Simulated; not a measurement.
## ScHO2 (Cmc2_1): what size, symmetry and threads cost in G0W0

How does the cost of G0W0 grow with the cell? The test case is ScHO2 (Cmc2_1).

Program: an electronic-structure code. Level of theory: G0W0 on r2SCAN, plane waves, PAW. Results are calculated unless marked as measured.

## (1) The structure

The structure is orthorhombic, space group Cmc2_1 (No. 36). The conventional cell has a = 3.257 Å, b = 12.907 Å, c = 4.036 Å, α = 90.00°, β = 90.00°, γ = 90.00°. Sc has 6 O at 2.08 to 2.16 Å nearest. Nearest to H lie 1 O at 0.99 Å. O has 4 Sc at 2.08 to 2.16 Å nearest. O has 2 H at 0.99 to 1.70 Å and 2 Sc at 2.13 Å nearest. Farther neighbours and most contacts between anions are not listed.

The cell and positions are those that the Materials Project relaxed with its own functionals (PBE, PBE+U or r2SCAN), kept fixed. The default PAW set here is soft_2. Its files were made with PBE.

## (2) 8 atoms (1×1×1 cells), 4×4×4 mesh

G0W0 replaces the xc potential by the self-energy, built once from these orbitals. Only a window of levels is corrected, while the sums run over the empty bands that the input names.

Contents of input.yaml:

```yaml
crystal:
  lattice:
    - [1.62856851, -6.45357057, 0.0]
    - [1.62856851, 6.45357057, 0.0]
    - [0.0, 0.0, 4.03634474]
  atoms:
    - { symbol: Sc, position: [0.324357, 0.675643, 0.74972247] }
    - { symbol: Sc, position: [0.675643, 0.324357, 0.24972247] }
    - { symbol: H, position: [0.98392189, 0.01607811, 0.56696891] }
    - { symbol: H, position: [0.01607811, 0.98392189, 0.06696891] }
    - { symbol: O, position: [0.71489868, 0.28510132, 0.74912098] }
    - { symbol: O, position: [0.28510132, 0.71489868, 0.24912098] }
    - { symbol: O, position: [0.93073331, 0.06926669, 0.74478865] }
    - { symbol: O, position: [0.06926669, 0.93073331, 0.24478865] }
kpoints:
  mp_grid: { grid: [4, 4, 4] }
hamiltonian:
  xc: r2scan
scf:
  occupations: { method: fixed }
gw:
  n_empty_bands: 89
  ecut_chi: 60.0
  qp_bands: [v1, c1]
  qp_kpoints: band_edges
  screening: { model: contour_deformation }
```

On the command line:

```console
dft run input.yaml --threads 16 --pin off --max-ram 36864MiB --backend cpu --events-out ev --progress --plain --runs-dir out
```

Numbers of over 12 decimals in the logs are rounded to 6 here.

Log:

```text
Engine: dft, aarch64-unknown-linux-gnu
Pseudopotentials: kind: paw
Pseudopotential: Sc, paw, valence charge 11, recommended cutoff 500 eV (meta_gga), Sc.paw
Pseudopotential: H, paw, valence charge 1, recommended cutoff 500 eV (meta_gga), H.paw
Pseudopotential: O, paw, valence charge 6, recommended cutoff 500 eV (meta_gga), O.paw
Functional definition: r2SCAN
  parameter k0 = 0.174
  parameter k1 = 0.065
  parameter a1 = 4.9479
  exchange = r2scan_x(k0 = k0, k1 = k1, a1 = a1)
  correlation = r2scan_c
Crystal: 8 atoms, lattice volume = 84.845 Å³
Basis set: ecut = 500 eV, 2129 PW (Γ), exchange–correlation on 200×200×120 points (64 copies of the dense FFT grid, shifted against one another)
Bands: 32, of which v1, the nominal top of the filled ones, is band 24 counted from 1 (23 counted from 0)
Symmetry: 4 space group operations
Space group: Cmc21 (ITA 36), of the structure as read, at distance tolerance 4.4e-5 Å
k-points: 21 of 64 (time reversal used)
Non-local potential: Sc, projectors of the file, l = 0: 3, l = 1: 2, l = 2: 3, l = 3: 1
Non-local potential: H, projectors of the file, l = 0: 2, l = 1: 1
Non-local potential: O, projectors of the file, l = 0: 2, l = 1: 2, l = 2: 1
PAW form: soft (Blöchl's): semilocal exchange-correlation on the pseudo side does not see the compensation charge
PAW frozen core: Sc, regenerated for the run's functional (the file was generated under x = pbe(κ = 0.804, μ = 0.219515), c = pbe(β = 0.066725))
PAW frozen core: O, regenerated for the run's functional (the file was generated under x = pbe(κ = 0.804, μ = 0.219515), c = pbe(β = 0.066725))
PAW one-centre angular grid: Sc, 590 points (default); XC on 160 Gauss nodes
PAW one-centre angular grid: H, 302 points (default); XC on 160 Gauss nodes
PAW one-centre angular grid: O, 302 points (default); XC on 160 Gauss nodes
Initial density: superposition of atomic densities (neutral atoms: chi_scale 0, normalization atom), corrected by the library's trained network
Initial wavefunctions: pseudopotential atomic-orbital guess
Functional: x = r2scan, c = r2scan; τ floored in thin density (d = 2e-4 eV/Å³)
SCF iter   1: F=—  HF=-6599.447049 eV  |F-HF|=—  |Δ(HF+E_count)|=         —  Δρ=1.34e-2  dr2=1.79e-1  dr2_τ=3.85e-1  ethr=1.77e-3  ⟨swp⟩=4.2  Hψ=2446  notcnv=0  defer=89
preconditioner: auto → Resta (q_TF=auto, 2.481 Å⁻¹)  ε∞=3.1  [insulator: Δε(μ)=5.234 eV  Ē_g=18.412 eV  n_scr=18 (ndim 8)  ℏωp=26.7 eV  f_vac=0.119  ε∞_Penn≈3.1]
SCF iter   2: F=—  HF=-6599.508503 eV  |F-HF|=—  |Δ(HF+E_count)|=   6.15e-2  Δρ=5.88e-3  dr2=1.38e-2  dr2_τ=5.88e-3  ethr=3.72e-4  ⟨swp⟩=2.4  Hψ=1257  notcnv=0  defer=107
SCF iter   3: F=—  HF=-6599.507696 eV  |F-HF|=—  |Δ(HF+E_count)|=   8.07e-4  Δρ=2.37e-3  dr2=3.27e-3  dr2_τ=3.35e-4  ethr=2.88e-5  ⟨swp⟩=3.1  Hψ=1295  notcnv=0  defer=126
SCF iter   4: F=—  HF=-6599.507632 eV  |F-HF|=—  |Δ(HF+E_count)|=   6.41e-5  Δρ=6.59e-4  dr2=2.37e-4  dr2_τ=5.35e-5  ethr=6.82e-6  ⟨swp⟩=2.9  Hψ=1073  notcnv=0  defer=126
SCF iter   5: F=—  HF=-6599.507667 eV  |F-HF|=—  |Δ(HF+E_count)|=   3.52e-5  Δρ=2.76e-4  dr2=4.72e-5  dr2_τ=8.89e-6  ethr=4.95e-7  ⟨swp⟩=2.3  Hψ=1088  notcnv=0  defer=126
SCF iter   6: F=—  HF=-6599.507665 eV  |F-HF|=—  |Δ(HF+E_count)|=   2.20e-6  Δρ=6.15e-5  dr2=2.61e-6  dr2_τ=2.44e-7  ethr=9.83e-8  ⟨swp⟩=2.0  Hψ=1001  notcnv=0  defer=43
SCF iter   7: F=—  HF=-6599.507667 eV  |F-HF|=—  |Δ(HF+E_count)|=   1.61e-6  Δρ=1.74e-5  dr2=2.93e-7  dr2_τ=1.46e-8  ethr=5.44e-9  ⟨swp⟩=2.4  Hψ=1250  notcnv=0  defer=44
SCF iter   8: F=-6599.507667 eV  HF=-6599.507667 eV  |F-HF|=2.40e-9  |Δ(HF+E_count)|=   1.72e-8  Δρ=2.51e-6  dr2=5.76e-9  dr2_τ=4.39e-10  ethr=2.08e-10  ⟨swp⟩=9.1  Hψ=2337  notcnv=0
SCF 1 converged in 8 iterations: F = -6599.507667 eV  dr2 = 5.76e-9
[...]
NSCF: frozen V_eff on 21 k-points
G₀W₀ screening: q 1/21
[... further progress lines ...]
NSCF: frozen V_eff on 1 k-points
NSCF: frozen V_eff on 1 k-points
SCF converged after 8 iterations
Free energy (F): -6599.507667 eV
Harris-Foulkes:  -6599.507667 eV  (|F-HF|=2.40e-9)
Internal energy: -6599.507667 eV  (E = F + TS)
E sigma→0 (E₀):  -6599.507667 eV
Fermi energy:    4.996133 eV
--- Per-component energies (eV) ---
  E_band       = -471.258070
  E_kinetic    = 1262.574193
  E_local      = -3770.866573  (includes V_loc(G=0)·N_el)
  E_nonlocal   = 346.682477
  E_hartree    = 1385.325611
  E_xc         = -517.577371
  E_vxc        = -740.738810  (∫ρ·V_xc dr)
  E_paw        = -2566.919757  (= ΣΔE_a)
  E_vpaw       = -388.145765  (= ΣTr[D̂ρ^β])
  E_aug_tail   = 0.003364  (compensation charges beyond the density's cutoff)
  E_vtau       = 48.579080  (kinetic-family band-sum trace: ∫τ·v_τ [+ j·A + Jᵃ·Aᵃ] dr)
  E_ewald      = -2738.124863
  E_core_change = -0.604747  (= ΣΔE_core)
  E_smearing   = -0.000000  (= −TS)
  E_closure    = -0.000000  (closes the sum)
  Σ components = -6599.507667   (vs F -6599.507667, Δ=0.00e0)
--- Band table (eV; the first three rows and the last of 21) ---
  k-point 0: bands = [... 20 lower, 4.0922, 4.3657, 4.8201, 4.9961, 10.1409, 10.3331, 10.4574, 11.0519, ... 4 higher]
  k-point 1: bands = [... 20 lower, 4.0692, 4.0927, 4.3790, 4.4773, 10.1815, 10.3968, 10.9050, 11.1941, ... 4 higher]
  k-point 2: bands = [... 20 lower, 4.1128, 4.1128, 4.1349, 4.1349, 10.2069, 10.2069, 11.2912, 11.2912, ... 4 higher]
  k-point 20: bands = [... 20 lower, 4.0748, 4.0748, 4.5496, 4.5496, 10.1469, 10.1469, 11.3742, 11.3742, ... 4 higher]
--- G₀W₀: contour deformation, 5 samples at zero and on the imaginary axis and 0 off it, 64 q-points, 89 empty bands' worth ---
  eigenvalues of the whole cell's RPA ε∞ on this k-mesh (on a slab, of 1 + 4πα/V) = 2.9912, 3.4158, 3.5588; static W/v taken at q = 0 is 0.287604
  bands read: the sum over 113 bands ends inside a degenerate multiplet in 7 slots, whose members it reads at an even weight; the widest, k=2: bands 113 to 114 (counted from 1) at 1/2 each
  gw.qp_kpoints: band_edges: 17 of 21 stored k-points solved, in 1 pass; an edge of the gap read off the rows below is read off those points alone
    valence top: of the k-points left out ik 14 came nearest to being solved in a further pass, in band 24 (counted from 1, as in the quasiparticle table): it holds the edge there only if its correction is more favourable than any solved in that band by at least 0.614 eV; those differ by 0.325 eV
    conduction bottom: of the k-points left out ik 14 came nearest to being solved in a further pass, in band 25 (counted from 1, as in the quasiparticle table): it holds the edge there only if its correction is more favourable than any solved in that band by at least 0.671 eV; those differ by 0.294 eV
    ik  band        ε_KS         Σx   Σc(E_QP)       V_xc       Z   E_QP_lin       E_QP  E_QP is
     0    24      4.9961   -26.6973     4.5841   -22.0122  0.7770     4.8951     4.8952  root
     0    25     10.1409   -10.0385    -5.1676   -17.1866  0.7946    12.1757    12.1214  root
     1    24      4.4773   -25.6369     4.5444   -20.8074  0.7746     4.1911     4.1921  root
     1    25     10.1815   -10.4053    -5.2477   -17.7091  0.7915    12.2979    12.2376  root
     2    24      4.1349   -25.1302     4.5599   -20.1465  0.7748     3.7088     3.7111  root
     2    25     10.2069   -10.2596    -5.4590   -17.8296  0.7904    12.3833    12.3179  root
     3    24      4.5335   -26.2165     4.5715   -21.4434  0.7755     4.3315     4.3320  root
     3    25     10.2681   -10.9115    -5.2730   -18.3010  0.7902    12.4485    12.3846  root
     4    24      4.5961   -25.8473     4.6157   -20.9262  0.7758     4.2896     4.2907  root
     4    25     10.5799   -10.9357    -5.4186   -18.5130  0.7866    12.8089    12.7386  root
     6    24      4.2656   -25.3891     4.6354   -20.4292  0.7710     3.9398     3.9412  root
     6    25     10.3172   -10.9954    -5.1086   -18.1785  0.7912    12.4518    12.3917  root
     7    24      4.4768   -25.7483     4.6283   -20.8386  0.7733     4.1944     4.1953  root
     7    25     10.4431   -10.6781    -5.2809   -18.0630  0.7912    12.6106    12.5471  root
[...]
18    25      9.9756    -9.5791    -4.9557   -16.3992  0.8008    11.8854    11.8401  root
    19    24      4.5611   -25.8192     4.5558   -20.9592  0.7764     4.2558     4.2569  root
    19    25     10.0244   -10.0234    -5.1115   -17.1169  0.7963    12.0597    12.0064  root
    20    24      4.5496   -25.9396     4.5969   -20.9835  0.7789     4.1889     4.1904  root
    20    25     10.1469   -10.0953    -5.4414   -17.6313  0.7919    12.3052    12.2415  root
```

Elapsed: 16 s, on 16 threads of Arm Neoverse V2, shared host; peak memory 1.7 GiB; 3.2 min of CPU time.

Reading the cycles: dr2 is the Hartree energy of the density residual (eV), the measure of convergence; HF is the Harris–Foulkes estimate of the energy, which meets the free energy F at convergence.

Numbers from this step:

```yaml
bands_summed: 113
rpa_eps_infinity_on_this_mesh_eigenvalues: 2.991, 3.416, 3.559
plane_waves_in_the_screening_matrix: 91
q_points_in_the_mesh: 64
g0w0_gap_on_the_mesh: 6.944 eV
k_of_the_valence_top: -0.5, -0.5, 0
k_of_the_conduction_bottom: -0.5, -0.5, 0
starting_gap_on_the_mesh: 4.980 eV
z_at_the_valence_top: 0.7770
z_at_the_conduction_bottom: 0.8008
least_direct_g0w0_gap_on_the_computed_points: 6.944 eV
```

The gap on the mesh goes from 4.98 eV to 6.94 eV, a correction of +1.96 eV. Between the two edge states, bare exchange in place of the xc potential would open the gap by 11.50 eV, and correlation takes back 9.54 eV.

## (3) No symmetry, 4×4×4 mesh

Edit input.yaml of step 2 so:

```diff
@@ -14,2 +14,3 @@
     - { symbol: O, position: [0.06926669, 0.93073331, 0.24478865] }
+  symmetry: { detect: false }
 kpoints:
```

Log:

```text
[...]
Crystal: 8 atoms, lattice volume = 84.845 Å³
Basis set: ecut = 500 eV, 2129 PW (Γ), exchange–correlation on 200×200×120 points (64 copies of the dense FFT grid, shifted against one another)
Bands: 32, of which v1, the nominal top of the filled ones, is band 24 counted from 1 (23 counted from 0)
Symmetry: 1 space group operations
k-points: 36 of 64 (time reversal used)
[...]
3    25     10.2681   -10.9115    -5.2730   -18.3010  0.7902    12.4485    12.3846  root
[...]
34    24      4.5611   -25.8192     4.5558   -20.9592  0.7764     4.2558     4.2569  root
    34    25     10.0244   -10.0234    -5.1115   -17.1169  0.7963    12.0597    12.0064  root
    35    24      4.5496   -25.9396     4.5969   -20.9835  0.7789     4.1889     4.1904  root
    35    25     10.1469   -10.0953    -5.4414   -17.6313  0.7919    12.3052    12.2415  root
[key lines of the parts left out:]
SCF converged after 8 iterations
Free energy (F): -6599.507667 eV
Fermi energy:    4.996137 eV
```

It took 40 s on 16 threads; peak memory 1.8 GiB.

Numbers from this step:

```
bands summed                                 : 113
RPA ε∞ on this mesh (eigenvalues)            : 2.991, 3.416, 3.559
plane waves in the screening matrix          : 91
G0W0 gap on the mesh                         : 6.944 eV
k of the valence top                         : -0.5, -0.5, 0
k of the conduction bottom                   : -0.5, -0.5, 0
starting gap on the mesh                     : 4.980 eV
least direct G0W0 gap on the computed points : 6.944 eV
```

Against the run with 4×4×4 mesh, 89 empty bands, screening to 60 eV, the gap moves by +0.000 eV.

## (4) 1 thread, 4×4×4 mesh

Edit input.yaml of step 3 so:

```diff
@@ -14,3 +14,2 @@
     - { symbol: O, position: [0.06926669, 0.93073331, 0.24478865] }
-  symmetry: { detect: false }
 kpoints:
```

On the command line:

```console
dft run input.yaml --threads 1 --pin off --max-ram 36864MiB --backend cpu --events-out ev --progress --plain --runs-dir out
```

Log:

```text
[...]
Crystal: 8 atoms, lattice volume = 84.845 Å³
Basis set: ecut = 500 eV, 2129 PW (Γ), exchange–correlation on 200×200×120 points (64 copies of the dense FFT grid, shifted against one another)
Bands: 32, of which v1, the nominal top of the filled ones, is band 24 counted from 1 (23 counted from 0)
Symmetry: 4 space group operations
[...]
k-points: 21 of 64 (time reversal used)
[...]
3    25     10.2681   -10.9115    -5.2730   -18.3010  0.7902    12.4485    12.3846  root
[...]
19    24      4.5611   -25.8192     4.5558   -20.9592  0.7764     4.2558     4.2569  root
    19    25     10.0244   -10.0234    -5.1115   -17.1169  0.7963    12.0597    12.0064  root
    20    24      4.5496   -25.9396     4.5969   -20.9835  0.7789     4.1889     4.1904  root
    20    25     10.1469   -10.0953    -5.4414   -17.6313  0.7919    12.3052    12.2415  root
[key lines of the parts left out:]
SCF converged after 8 iterations
Free energy (F): -6599.507667 eV
Fermi energy:    4.996133 eV
```

The job ended after 2.4 min (1 thread; peak memory 0.63 GiB).

(Unchanged from step 3.)

Against the run with 4×4×4 mesh, 89 empty bands, screening to 60 eV, the gap moves by +0.000 eV.

## (5) 2 threads, 4×4×4 mesh

input.yaml is that of step 4.

On the command line:

```console
dft run input.yaml --threads 2 --pin off --max-ram 36864MiB --backend cpu --events-out ev --progress --plain --runs-dir out
```

Log:

```text
[...]
Crystal: 8 atoms, lattice volume = 84.845 Å³
Basis set: ecut = 500 eV, 2129 PW (Γ), exchange–correlation on 200×200×120 points (64 copies of the dense FFT grid, shifted against one another)
Bands: 32, of which v1, the nominal top of the filled ones, is band 24 counted from 1 (23 counted from 0)
Symmetry: 4 space group operations
[...]
k-points: 21 of 64 (time reversal used)
[...]
3    25     10.2681   -10.9115    -5.2730   -18.3010  0.7902    12.4485    12.3846  root
[...]
19    24      4.5611   -25.8192     4.5558   -20.9592  0.7764     4.2558     4.2569  root
    19    25     10.0244   -10.0234    -5.1115   -17.1169  0.7963    12.0597    12.0064  root
    20    24      4.5496   -25.9396     4.5969   -20.9835  0.7789     4.1889     4.1904  root
    20    25     10.1469   -10.0953    -5.4414   -17.6313  0.7919    12.3052    12.2415  root
[key lines of the parts left out:]
SCF converged after 8 iterations
Free energy (F): -6599.507667 eV
Fermi energy:    4.996133 eV
```

It took 73 s on 2 threads; peak memory 0.7 GiB.

(Unchanged from step 3.)

Against the run with 4×4×4 mesh, 89 empty bands, screening to 60 eV, the gap moves by +0.000 eV.

## (6) 4 threads, 4×4×4 mesh

input.yaml is that of step 5.

On the command line:

```console
dft run input.yaml --threads 4 --pin off --max-ram 36864MiB --backend cpu --events-out ev --progress --plain --runs-dir out
```

Log:

```text
[...]
Crystal: 8 atoms, lattice volume = 84.845 Å³
Basis set: ecut = 500 eV, 2129 PW (Γ), exchange–correlation on 200×200×120 points (64 copies of the dense FFT grid, shifted against one another)
Bands: 32, of which v1, the nominal top of the filled ones, is band 24 counted from 1 (23 counted from 0)
Symmetry: 4 space group operations
[...]
k-points: 21 of 64 (time reversal used)
[...]
3    25     10.2681   -10.9115    -5.2730   -18.3010  0.7902    12.4485    12.3846  root
[...]
19    24      4.5611   -25.8192     4.5558   -20.9592  0.7764     4.2558     4.2569  root
    19    25     10.0244   -10.0234    -5.1115   -17.1169  0.7963    12.0597    12.0064  root
    20    24      4.5496   -25.9396     4.5969   -20.9835  0.7789     4.1889     4.1904  root
    20    25     10.1469   -10.0953    -5.4414   -17.6313  0.7919    12.3052    12.2415  root
[key lines of the parts left out:]
SCF converged after 8 iterations
Free energy (F): -6599.507667 eV
Fermi energy:    4.996133 eV
```

Run time: 39 s. Hardware: 4 threads; peak memory 0.85 GiB.

(Unchanged from step 3.)

Against the run with 4×4×4 mesh, 89 empty bands, screening to 60 eV, the gap moves by +0.000 eV.

(Part 1 of 2 ends here.)

[Paths, hosts, dates, memory and timing lines, banners, echoed tables and standing remarks are left out of the program output.]

[Logs are printed without paths, hosts, clocks, repeated set-up lines and the standing remarks that a program may print on its own settings, such as how far it seeks lower states.]

[Runs of the session that timed out or met a known fault of the program may be left out.]

[Cells called generated may have been cut or substituted from an entry of the Crystallography Open Database or the Materials Project.]

[Hosts, paths, dates, database ids (printed as entryN), source tags and the programs' standing remarks are cut or masked in the printed files.]
